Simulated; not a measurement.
# V_Cl-Be_Ac in AcCl3 (P6_3/m), charge −1

One charge state (−1) of a complex in AcCl3 (P6_3/m), run in a cell of 48 host atoms with 1 site emptied and Be put on another atom's site.

Main program and level: unnamed code; plane-wave PAW DFT, PBEsol; relaxation and single points of a defect supercell at fixed charge in a uniform background.

## Step 1: The structure

The cell holds 47 atoms: 11 Ac, 35 Cl and 1 Be. Cell: a = 13.170 Å, b = 13.170 Å, c = 8.994 Å, α = 90.0°, β = 90.0°, γ = 120.0°. It derives from AcCl3 (space group P6_3/m). Nearest the centre at fractional (0.464, 0.413, 0.625): Be29 at 1.50 Å, Cl20 at 2.86 Å, Cl44 at 2.86 Å, Cl8 at 2.91 Å, Cl32 at 2.91 Å, Ac27 at 3.80 Å, Ac3 at 3.80 Å, Cl38 at 3.81 Å. The cell carries charge −1.

Structure file:

```xyz
47
Lattice="11.4055 6.5849 0.0000 -11.4055 6.5849 0.0000 0.0000 0.0000 8.9940" Properties=species:S:1:pos:R:3 pbc="T T T"
Ac   -3.8018    2.1950    3.3728
Ac    3.8018    2.1950    3.3728
Ac    0.0000    8.7799    3.3728
Ac   -7.6036    4.3900    1.1243
Ac    0.0000    4.3900    1.1243
Ac    7.6036    4.3900    1.1243
Cl   -5.6104    4.5883    3.3728
Cl    1.9933    4.5883    3.3728
Cl   -1.8085   11.1733    3.3728
Cl   -2.9770    4.0204    1.1243
Cl    4.6267    4.0204    1.1243
Cl    0.8248   10.6054    1.1243
Cl    1.8085    1.9966    1.1243
Cl   -1.9933    8.5816    1.1243
Cl    5.6104    8.5816    1.1243
Cl   -0.8248    2.5645    3.3728
Cl   -4.6267    9.1495    3.3728
Cl    2.9770    9.1495    3.3728
Cl   -8.7721    6.0170    3.3728
Cl   -1.1684    6.0170    3.3728
Cl    6.4352    6.0170    3.3728
Cl   -6.4352    7.1529    1.1243
Cl    1.1684    7.1529    1.1243
Cl    8.7721    7.1529    1.1243
Ac   -3.8018    2.1950    7.8698
Ac    3.8018    2.1950    7.8698
Ac    0.0000    8.7799    7.8698
Ac   -7.6036    4.3900    5.6213
Be    0.0000    4.3900    5.6213
Ac    7.6036    4.3900    5.6213
Cl   -5.6104    4.5883    7.8698
Cl    1.9933    4.5883    7.8698
Cl   -1.8085   11.1733    7.8698
Cl   -2.9770    4.0204    5.6213
Cl    4.6267    4.0204    5.6213
Cl    0.8248   10.6054    5.6213
Cl    1.8085    1.9966    5.6213
Cl   -1.9933    8.5816    5.6213
Cl    5.6104    8.5816    5.6213
Cl   -0.8248    2.5645    7.8698
Cl   -4.6267    9.1495    7.8698
Cl    2.9770    9.1495    7.8698
Cl   -8.7721    6.0170    7.8698
Cl   -1.1684    6.0170    7.8698
Cl    6.4352    6.0170    7.8698
Cl   -6.4352    7.1529    5.6213
Cl    8.7721    7.1529    5.6213
```

Screening for the image-charge correction: ε∞ = (3.43, 3.43, 3.72), ε0 = (7.27, 7.27, 9.66), from a response run on this crystal (DFPT, PBEsol) at that run's own cell.

The cell's shortest repeat is 9.0 Å.

The run is spin-polarised, with the moment locked to 1 μB.

## Step 2: Relaxing the atoms, PBEsol

Random displacements of about 0.08 Å break the site symmetry at the start, so that the relaxation can reach a distorted minimum if there is one. Forces are taken at one point at (¼, ¼, ¼). The cell holds 1 electron more than the neutral one, with a uniform background that keeps it neutral on the whole. The electron count is odd, so at least one spin is unpaired; this run locks the moment at 1 μB.

Contents of qm1_M1.relax/input.yaml:

```yaml
crystal:
  lattice:
    - [11.40546705, 6.58494953, 0.0]
    - [-11.4054671, 6.58494944, 0.0]
    - [0.0, 0.0, 4.49702315]
  atoms:
    - { symbol: Ac, position: [0.0, 0.33333333, 0.75] }
    - { symbol: Ac, position: [0.33333333, 0.0, 0.75] }
    - { symbol: Ac, position: [0.66666667, 0.66666667, 0.75] }
    - { symbol: Ac, position: [0.0, 0.66666667, 0.25] }
    - { symbol: Ac, position: [0.33333333, 0.33333333, 0.25] }
    - { symbol: Ac, position: [0.66666667, 0.0, 0.25] }
    - { symbol: Cl, position: [0.10244526, 0.59434648, 0.75] }
    - { symbol: Cl, position: [0.43577859, 0.26101315, 0.75] }
    - { symbol: Cl, position: [0.76911192, 0.92767981, 0.75] }
    - { symbol: Cl, position: [0.17476544, 0.43577859, 0.25] }
    - { symbol: Cl, position: [0.50809878, 0.10244526, 0.25] }
    - { symbol: Cl, position: [0.84143211, 0.76911192, 0.25] }
    - { symbol: Cl, position: [0.23088808, 0.07232019, 0.25] }
    - { symbol: Cl, position: [0.56422141, 0.73898685, 0.25] }
    - { symbol: Cl, position: [0.89755474, 0.40565352, 0.25] }
    - { symbol: Cl, position: [0.15856789, 0.23088808, 0.75] }
    - { symbol: Cl, position: [0.49190122, 0.89755474, 0.75] }
    - { symbol: Cl, position: [0.82523456, 0.56422141, 0.75] }
    - { symbol: Cl, position: [0.07232019, 0.84143211, 0.75] }
    - { symbol: Cl, position: [0.40565352, 0.50809878, 0.75] }
    - { symbol: Cl, position: [0.73898685, 0.17476544, 0.75] }
    - { symbol: Cl, position: [0.26101315, 0.82523456, 0.25] }
    - { symbol: Cl, position: [0.59434648, 0.49190122, 0.25] }
    - { symbol: Cl, position: [0.92767981, 0.15856789, 0.25] }
  supercell: [1, 1, 2]
  defects: [{ vacancy: 46 }, { substitution: { at: 28, symbol: Be } }]
total_charge: -1
basis:
  ecutwfc: 420
  xc_grid: 2
hamiltonian:
  xc: pbesol
kpoints:
  mp_grid: { grid: [1, 1, 1], shift: [0.25, 0.25, 0.25] }
magnetization:
  spin_polarized: true
  initial_magnetization: 1
  spin_locking: { lock_magnetization: hard }
scf:
  occupations: { method: fixed }
  max_iter: 60
output:
  forces: true
  charged_corrections:
    epsilon: [3.43, 3.43, 3.72]
    static_epsilon: [7.27, 7.27, 9.66]
    defect_position: [0.46384, 0.412617, 0.625]
relax:
  f_tol: 0.02
  max_steps: 80
  random_displacement: { amplitude: 0.08, seed: 6676 }
checkpoint:
  write: "../qm1_M1.relax.run"
  compress: false
  write_wavefunctions: true
  write_every: 100000
```

Launch:

```sh
$ dft run input.yaml --threads 4 --pin off --max-ram 7536MiB --backend cpu --events-out ev --progress --plain --runs-dir out
```

Numbers of over 12 decimals in the logs are rounded to 6 here.

The log of the run:

```text
[... repeated set-up lines and file paths are left out, and long positions are rounded to six places ...]
Warning: basis.ecutwfc = 420 eV is below the records' recommended 590 eV, and the density's cutoff is lower with it unless basis.ecutrho_ratio is high enough to keep the records' density cutoff: compare with a run at a higher cutoff
Engine: dft, aarch64-unknown-linux-gnu
Pseudopotentials: kind: paw
Pseudopotential: Ac, paw, valence charge 21, recommended cutoff 590 eV (normal), Ac.paw
Pseudopotential: Cl, paw, valence charge 7, recommended cutoff 420 eV (normal), Cl.paw
Pseudopotential: Be, paw, valence charge 2, recommended cutoff 420 eV (normal), Be.paw
Functional definition: PBEsol
  exchange = pbesol_x
  correlation = pbesol_c
Crystal: 47 atoms, lattice volume = 1350.985 Å³
Basis set: ecut = 420 eV, 26359 PW (Γ), exchange–correlation on 200×200×144 points (8 copies of the dense FFT grid, shifted against one another)
Bands: 288, of which v1, the nominal top of the filled ones, is band 240 counted from 1 (239 counted from 0)
Symmetry: 1 space group operations
k-points: 1
Non-local potential: Ac, projectors of the file, l = 0: 3, l = 1: 3, l = 2: 3, l = 3: 3
Non-local potential: Cl, projectors of the file, l = 0: 2, l = 1: 2, l = 2: 2
Non-local potential: Be, projectors of the file, l = 0: 2, l = 1: 2, l = 2: 1
PAW form: soft (Blöchl's): semilocal exchange-correlation on the pseudo side does not see the compensation charge
PAW frozen core: Ac, regenerated for the run's functional, and the local potential with it (the file was generated under x = pbe(κ = 0.804, μ = 0.219515), c = pbe(β = 0.066725))
PAW frozen core: Cl, regenerated for the run's functional, and the local potential with it (the file was generated under x = pbe(κ = 0.804, μ = 0.219515), c = pbe(β = 0.066725))
PAW frozen core: Be, regenerated for the run's functional, and the local potential with it (the file was generated under x = pbe(κ = 0.804, μ = 0.219515), c = pbe(β = 0.066725))
PAW one-centre angular grid: Ac, 590 points (default); XC on 64 Gauss nodes
PAW one-centre angular grid: Cl, 110 points (default); XC on 64 Gauss nodes
PAW one-centre angular grid: Be, 110 points (default); XC on 64 Gauss nodes
Initial density: superposition of atomic densities (chi_scale 0.1, normalization cell, long waves kept (reshape's long-wave potential 0.40 eV rms))
Starting moments: Σ|m| = 1 μB on 47 of 47 sites
Initial wavefunctions: pseudopotential atomic-orbital guess
Functional: x = pbesol(κ = 0.804, μ = 0.123457), c = pbesol(β = 0.046)
SCF iter   1: F=—  HF=-211815.463157 eV  |F-HF|=—  |Δ(HF+E_count)|=         —  Δρ=3.90e-2 (↑3.90e-2 ↓3.62e-2)  dr2=2.36e2  dr2_m=2.45e-1  M=1.000 μB ∫|m|=1.073 μB  β_m=0.30  ethr=3.10e-3  ⟨swp⟩=16.0  Hψ=3336  notcnv=0  defer=94
preconditioner: auto → Resta (q_TF=auto, 2.295 Å⁻¹)  ε∞=4.1  [insulator: Δε(μ)=0.098 eV  Ē_g=10.649 eV  n_scr=258 (ndim 8)  ℏωp=18.8 eV  f_vac=0.097  ε∞_Penn≈4.1  vacuum switching on, ρ_ref=8.2e-3 e/Å³]
spin=Collinear: Resta preconditioning applied to the charge; magnetization (m = ρ↑ − ρ↓) channel mixes plain (no charge-response kernel on spin).
SCF iter   2: F=—  HF=-211772.632827 eV  |F-HF|=—  |Δ(HF+E_count)|=    4.28e1  Δρ=1.57e-2 (↑1.52e-2 ↓1.57e-2)  dr2=4.07e1  dr2_m=4.45e-2  M=1.000 μB ∫|m|=1.023 μB  β_m=0.39  ethr=3.10e-3  ⟨swp⟩=10.0  Hψ=2401  notcnv=0  defer=92
SCF iter   3: F=—  HF=-211762.296788 eV  |F-HF|=—  |Δ(HF+E_count)|=    1.03e1  Δρ=6.70e-3 (↑6.67e-3 ↓6.70e-3)  dr2=5.46e0  dr2_m=4.20e-2  M=1.000 μB ∫|m|=1.039 μB  β_m=0.55  ethr=3.10e-3  ⟨swp⟩=5.5  Hψ=1278  notcnv=0  defer=92
SCF iter   4: F=—  HF=-211761.112552 eV  |F-HF|=—  |Δ(HF+E_count)|=    1.18e0  Δρ=2.40e-3 (↑2.40e-3 ↓2.38e-3)  dr2=3.62e-1  dr2_m=1.60e-3  M=1.000 μB ∫|m|=1.045 μB  β_m=0.65  ethr=1.14e-3  ⟨swp⟩=5.0  Hψ=1122  notcnv=0  defer=93
SCF iter   5: F=—  HF=-211761.446376 eV  |F-HF|=—  |Δ(HF+E_count)|=   3.34e-1  Δρ=8.59e-4 (↑8.59e-4 ↓8.51e-4)  dr2=4.20e-2  dr2_m=1.41e-4  M=1.000 μB ∫|m|=1.031 μB  β_m=0.80  ethr=7.55e-5  ⟨swp⟩=6.5  Hψ=1005  notcnv=0  defer=93
SCF iter   6: F=—  HF=-211761.591386 eV  |F-HF|=—  |Δ(HF+E_count)|=   1.45e-1  Δρ=2.77e-4 (↑2.77e-4 ↓2.61e-4)  dr2=5.77e-3  dr2_m=3.75e-5  M=1.000 μB ∫|m|=1.028 μB  β_m=0.90  ethr=8.77e-6  ⟨swp⟩=5.5  Hψ=716  notcnv=0  defer=93
SCF iter   7: F=—  HF=-211761.629312 eV  |F-HF|=—  |Δ(HF+E_count)|=   3.79e-2  Δρ=7.38e-5 (↑7.38e-5 ↓6.71e-5)  dr2=3.19e-4  dr2_m=4.05e-6  M=1.000 μB ∫|m|=1.027 μB  β_m=0.95  ethr=1.20e-6  ⟨swp⟩=5.0  Hψ=961  notcnv=0  defer=93
SCF iter   8: F=—  HF=-211761.639658 eV  |F-HF|=—  |Δ(HF+E_count)|=   1.03e-2  Δρ=2.01e-5 (↑2.01e-5 ↓1.77e-5)  dr2=2.12e-5  dr2_m=4.25e-7  M=1.000 μB ∫|m|=1.027 μB  β_m=0.97  ethr=6.65e-8  ⟨swp⟩=3.5  Hψ=867  notcnv=0  defer=93
SCF iter   9: F=—  HF=-211761.641131 eV  |F-HF|=—  |Δ(HF+E_count)|=   1.47e-3  Δρ=6.57e-6 (↑6.57e-6 ↓5.04e-6)  dr2=2.43e-6  dr2_m=4.59e-8  M=1.000 μB ∫|m|=1.027 μB  β_m=0.99  ethr=2.09e-9  ⟨swp⟩=6.0  Hψ=1840  notcnv=0
SCF iter  10: F=—  HF=-211761.641258 eV  |F-HF|=—  |Δ(HF+E_count)|=   1.27e-4  Δρ=2.31e-6 (↑2.31e-6 ↓1.99e-6)  dr2=4.84e-7  dr2_m=3.86e-9  M=1.000 μB ∫|m|=1.027 μB  β_m=0.99  ethr=5.08e-10  ⟨swp⟩=1.0  Hψ=1434  notcnv=0
SCF iter  11: F=-211761.641276 eV  HF=-211761.641274 eV  |F-HF|=1.63e-6  |Δ(HF+E_count)|=   1.61e-5  Δρ=9.70e-7 (↑9.70e-7 ↓7.21e-7)  dr2=4.38e-8  dr2_m=1.92e-9  M=1.000 μB ∫|m|=1.027 μB  ethr=1.01e-10  ⟨swp⟩=1.0  Hψ=1421  notcnv=0
SCF 1 converged in 11 iterations: F = -211761.641276 eV  dr2 = 4.38e-8
  greatest PAW one-centre occupation: 0.994 electrons in one spin orbital (limit 2), on the Ac atom at site 0 (counted from 0), in its partial waves of l = 2
relax step   1: F+E_penalty+E_count = -211761.64127563 eV  Δ(F+E_penalty+E_count) = +0.000e0 eV  max|allowed force component| = 1.073e0 eV/Å  Δτ_max = 0.0000 Å  (11 SCF iters, dr2 threshold 1.00e-5 eV, accepted)
[... the SCF cycles and remarks between the steps are left out from here to the last step ...]
relax step   2: F+E_penalty+E_count = -211762.57541481 eV  Δ(F+E_penalty+E_count) = -9.341e-1 eV  max|allowed force component| = 5.546e-1 eV/Å  Δτ_max = 0.1950 Å  (8 SCF iters, dr2 threshold 7.20e-5 eV, accepted)
relax step   3: F+E_penalty+E_count = -211762.86139119 eV  Δ(F+E_penalty+E_count) = -2.860e-1 eV  max|allowed force component| = 4.565e-1 eV/Å  Δτ_max = 0.1968 Å  (7 SCF iters, dr2 threshold 1.92e-5 eV, accepted)
relax step   4: F+E_penalty+E_count = -211763.08517172 eV  Δ(F+E_penalty+E_count) = -2.238e-1 eV  max|allowed force component| = 4.661e-1 eV/Å  Δτ_max = 0.1967 Å  (7 SCF iters, dr2 threshold 5.57e-5 eV, accepted)
[...]
relax step  14: F+E_penalty+E_count = -211763.99020839 eV  Δ(F+E_penalty+E_count) = -1.309e-1 eV  max|allowed force component| = 3.331e-1 eV/Å  Δτ_max = 0.1972 Å  (9 SCF iters, dr2 threshold 1.72e-6 eV, accepted)
relax step  15: F+E_penalty+E_count = -211763.99315855 eV  Δ(F+E_penalty+E_count) = -2.950e-3 eV  max|allowed force component| = 2.559e-1 eV/Å  Δτ_max = 0.1658 Å  (8 SCF iters, dr2 threshold 6.94e-6 eV, accepted)
relax step  16: F+E_penalty+E_count = -211764.01831466 eV  Δ(F+E_penalty+E_count) = -2.516e-2 eV  max|allowed force component| = 4.717e-1 eV/Å  Δτ_max = 0.1947 Å  (7 SCF iters, dr2 threshold 3.87e-5 eV, accepted)
relax step  17: F+E_penalty+E_count = -211764.05656899 eV  Δ(F+E_penalty+E_count) = -3.825e-2 eV  max|allowed force component| = 1.368e-1 eV/Å  Δτ_max = 0.1021 Å  (7 SCF iters, dr2 threshold 1.00e-4 eV, accepted)
relax step  18: F+E_penalty+E_count = -211764.06600213 eV  Δ(F+E_penalty+E_count) = -9.433e-3 eV  max|allowed force component| = 3.102e-2 eV/Å  Δτ_max = 0.0512 Å  (6 SCF iters, dr2 threshold 1.58e-6 eV, accepted)
relax step  19: F+E_penalty+E_count = -211764.06760472 eV  Δ(F+E_penalty+E_count) = -1.603e-3 eV  max|allowed force component| = 7.989e-2 eV/Å  Δτ_max = 0.0939 Å  (7 SCF iters, accepted)
SCF iter   1: F=—  HF=-211764.072029 eV  |F-HF|=—  |Δ(HF+E_count)|=         —  Δρ=3.12e-4 (↑3.12e-4 ↓3.08e-4)  dr2=7.72e-3  dr2_m=1.39e-5  M=1.000 μB ∫|m|=1.049 μB  β_m=0.30  ethr=5.64e-6  ⟨swp⟩=8.0  Hψ=1573  notcnv=0  defer=93
SCF iter   2: F=—  HF=-211764.070416 eV  |F-HF|=—  |Δ(HF+E_count)|=   1.61e-3  Δρ=2.05e-4 (↑2.05e-4 ↓2.01e-4)  dr2=2.77e-3  dr2_m=6.52e-6  M=1.000 μB ∫|m|=1.049 μB  β_m=0.52  ethr=1.61e-6  ⟨swp⟩=2.0  Hψ=1122  notcnv=0  defer=93
SCF iter   3: F=—  HF=-211764.069832 eV  |F-HF|=—  |Δ(HF+E_count)|=   5.84e-4  Δρ=4.83e-5 (↑4.83e-5 ↓4.70e-5)  dr2=6.69e-5  dr2_m=3.48e-7  M=1.000 μB ∫|m|=1.048 μB  β_m=0.73  ethr=5.78e-7  ⟨swp⟩=3.5  Hψ=978  notcnv=0  defer=93
SCF iter   4: F=—  HF=-211764.070560 eV  |F-HF|=—  |Δ(HF+E_count)|=   7.28e-4  Δρ=7.31e-6 (↑7.31e-6 ↓7.10e-6)  dr2=3.07e-6  dr2_m=1.96e-8  M=1.000 μB ∫|m|=1.048 μB  β_m=0.84  ethr=1.40e-8  ⟨swp⟩=2.5  Hψ=973  notcnv=0  defer=93
SCF iter   5: F=—  HF=-211764.070665 eV  |F-HF|=—  |Δ(HF+E_count)|=   1.05e-4  Δρ=2.21e-6 (↑2.21e-6 ↓2.19e-6)  dr2=3.43e-7  dr2_m=1.26e-9  M=1.000 μB ∫|m|=1.048 μB  β_m=0.87  ethr=6.42e-10  ⟨swp⟩=3.0  Hψ=973  notcnv=0  defer=93
SCF iter   6: F=-211764.070676 eV  HF=-211764.070675 eV  |F-HF|=7.09e-7  |Δ(HF+E_count)|=   1.00e-5  Δρ=5.69e-7 (↑5.69e-7 ↓5.57e-7)  dr2=2.23e-8  dr2_m=7.38e-11  M=1.000 μB ∫|m|=1.048 μB  ethr=2.09e-11  ⟨swp⟩=5.0  Hψ=1753  notcnv=0
SCF 20 converged in 6 iterations: F = -211764.070676 eV  dr2 = 2.23e-8
relax step  20: F+E_penalty+E_count = -211764.07067573 eV  Δ(F+E_penalty+E_count) = -3.071e-3 eV  max|allowed force component| = 1.343e-2 eV/Å  Δτ_max = 0.0193 Å  (6 SCF iters, accepted)
NSCF: frozen V_eff on 1 k-points
the band table was solved once a step of the walk had ended and its energy, with any forces and stress, was formed, with the checks that follow a solve (3063 applications of the Hamiltonian). They found nothing against the state; [...]
SCF converged after 6 iterations
Stability checked in part: among states of this total moment the steps that led to this state did not find it unstable. No probe was made; neither looks for a lower state of another moment (fixed_total_moment; see scf.lower_state_search)
Magnetization: 1.0000 μB (240.0000 up, 239.0000 down)
Absolute magnetization: 1.0463 μB (∫|ρ↑−ρ↓|, with the PAW one-centre terms)
Spin contamination: 0.0012 ħ² per cell (⟨S²⟩ above its minimum at these occupations)
Per-site moments (μB) at R_I (Å): [(0.00108202, 1.207602), (0.000270438, 1.189668), (0.095162, 1.224979), [... 44 left out ...]
Free energy (F): -211764.070676 eV
Harris-Foulkes:  -211764.070675 eV  (|F-HF|=7.09e-7)
Internal energy: -211764.070676 eV  (E = F + TS)
E sigma→0 (E₀):  -211764.070676 eV
Fermi energy:    8.664151 (↑ 8.664151, ↓ 4.639035) eV
--- Per-component energies (eV) ---
  E_band       = -8617.473936
  E_kinetic    = 10046.591597
  E_local      = -57697.367969  (includes V_loc(G=0)·N_el)
  E_nonlocal   = 8003.129358
  E_hartree    = 21250.289164
  E_xc         = -10500.584394
  E_vxc        = -6757.189596  (∫ρ·V_xc dr)
  E_paw        = -148786.538636  (= ΣΔE_a)
  E_vpaw       = -4714.031103  (= ΣTr[D̂ρ^β])
  E_aug_tail   = 0.814407  (compensation charges beyond the density's cutoff)
  E_ewald      = -34085.774756
  E_core_change = 5.370553  (= ΣΔE_core)
  E_smearing   = -0.000000  (= −TS)
  E_closure    = -0.000000  (closes the sum)
  E_deformation_potential = -12.698514  (in the stress; not in F)
  Σ components = -211764.070676   (vs F -211764.070676, Δ=0.00e0)
--- Forces (eV/Å), atoms counted from 1 ---
  atom   1  Ac     0.00944838     0.00985736     0.00856560
  atom   2  Ac    -0.00050943     0.00485270     0.00019278
  atom   3  Ac    -0.00155636    -0.00756180    -0.00457280
  [... 4 atoms left out ...]
  atom   8  Cl    -0.00096908    -0.00014192     0.00409004
  [... 11 atoms left out ...]
  atom  20  Cl    -0.00989813     0.00256364    -0.00211471
  [... 6 atoms left out ...]
  atom  27  Ac     0.00184472     0.00412103     0.00550553
  [... 1 atom left out ...]
  atom  29  Be     0.00337541    -0.01343026     0.00751955
  [... 2 atoms left out ...]
  atom  32  Cl    -0.00205624     0.00089901    -0.00473799
  [... 1 atom left out ...]
  atom  34  Cl     0.01024368     0.00145032    -0.00014447
  [... 2 atoms left out ...]
  atom  37  Cl    -0.00118560     0.00220134     0.00125346
  atom  38  Cl    -0.00323396     0.00089204     0.00146002
  [... 5 atoms left out ...]
  atom  44  Cl    -0.00060665    -0.01000017     0.00604884
  [... 3 atoms left out ...]
  max |Σ_I F_I| component: 4.74e-5 eV/Å
--- Charged-cell corrections in eV (Makov–Payne, q = -1.000 e, ε = [7.270, 7.270, 9.660]) ---
  F (periodic)     = -211764.070676  (uncorrected; the corrections below are reported, never added to it)
  E_corr1          = +0.217000  (monopole, q²α_M/2ε̄L, of the cell on which ε is isotropic)
  F Makov-Payne    = -211763.853676  (F + E_corr1; no measured alignment; for a localised charge, not one spread in a band: unchecked)
  no potential alignment in this run, which stands beside a crystal: run the host's input off dft write-host-input, and read the two finished runs by dft place-levels (neither reads a slab, a wire or a sheet, whose cell leaves a vacuum)
--- Band table (eV) ---
  k-point 0 ↑: bands = ["-67.8942", "-67.8923", "-67.8844", "-67.8766", [... 280 left out ...] "11.1806", "11.2103", "11.2336", "11.2964"]
  k-point 0 ↓: bands = ["-67.8940", "-67.8921", "-67.8842", "-67.8765", [... 280 left out ...] "11.2091", "11.2357", "11.2607", "11.3199"]
--- Relaxed structure (20 steps of the walk, 20 accepted, 0 SCFs on fresh bases) ---
  F+E_penalty+E_count = -211764.07067573 eV   max|allowed force component| = 1.343e-2 eV/Å
  atoms:
    - { symbol: Ac, position: [-0.012316, 0.332254, 0.374684] }
    - { symbol: Ac, position: [0.333425, 0.004921, 0.378725] }
    - { symbol: Ac, position: [0.678824, 0.675172, 0.385912] }
    [... 4 atoms left out ...]
    - { symbol: Cl, position: [0.436503, 0.255661, 0.353117] }
    [... 11 atoms left out ...]
    - { symbol: Cl, position: [0.409679, 0.497929, 0.392771] }
    [... 6 atoms left out ...]
    - { symbol: Ac, position: [0.666141, 0.665226, 0.872264] }
    [... 1 atom left out ...]
    - { symbol: Be, position: [0.265896, 0.391329, 0.489907] }
    [... 2 atoms left out ...]
    - { symbol: Cl, position: [0.447598, 0.256076, 0.885167] }
    [... 1 atom left out ...]
    - { symbol: Cl, position: [0.187580, 0.451219, 0.612825] }
    [... 2 atoms left out ...]
    - { symbol: Cl, position: [0.231528, 0.062153, 0.626183] }
    - { symbol: Cl, position: [0.566391, 0.741683, 0.624319] }
    [... 5 atoms left out ...]
    - { symbol: Cl, position: [0.417618, 0.507928, 0.872473] }
    [... 3 atoms left out ...]
```

Run time: 12 min. Hardware: 4 threads of Arm Neoverse V2, shared host; peak memory 5.1 GiB; 46 min of CPU time.

Step by step:

```tsv
step	energy less that of the first step (eV)	largest force component (eV/Å)
1	0.0000	1.0732
2	-0.9341	0.5546
3	-1.2201	0.4565
4	-1.4439	0.4661
5	-1.6589	0.5004
6	-1.8053	0.4109
7	-1.8936	0.2559
8	-1.9326	0.2043
9	-1.9757	0.1875
10	-2.0352	0.1762
11	-2.1030	0.1607
12	-2.1164	0.8464
13	-2.2181	0.1658
14	-2.3489	0.3331
15	-2.3519	0.2559
16	-2.3770	0.4717
17	-2.4153	0.1368
18	-2.4247	0.0310
19	-2.4263	0.0799
20	-2.4294	0.0134
```

The atoms that moved most (Å, from the sites as typed, ahead of the random displacement, the mean shift of all atoms taken out):

```tsv
atom	dx	dy	dz	length
Be29	-1.423	-0.069	-1.215	1.872
Ac5	0.171	0.028	-0.186	0.254
Cl20	0.169	-0.048	0.160	0.238
Cl16	-0.035	0.122	0.187	0.226
Cl32	0.198	0.038	0.092	0.222
Cl8	0.076	-0.038	-0.196	0.214
Cl34	-0.023	0.179	-0.109	0.211
Ac3	0.049	0.129	0.099	0.169
```

The largest force component ends at 0.0134 eV/Å, within the tolerance of 0.02 eV/Å. The energy fell by 2.43 eV, counted from the randomly displaced start.

Neighbours of the ideal centre at the end:

```tsv
atom	distance (Å)
Cl20	2.633
Be29	2.760
Cl44	2.768
Cl32	3.055
Cl8	3.105
Ac27	3.775
Cl38	3.841
Ac3	3.848
```

(Continued in part 2 of 2.)

[Logs are printed without paths, hosts, clocks, repeated set-up lines and the standing remarks that a program may print on its own settings, such as how far it seeks lower states.]

[Hosts, paths, dates, database ids (printed as entryN), source tags and the programs' standing remarks are cut or masked in the printed files.]

[A defect's name tells the site on which it was built; relaxed atoms can leave that site.]

[For some hosts the program warned that the k-mesh of the response run may be too coarse for force constants and the static dielectric constant; such warnings are not shown here.]
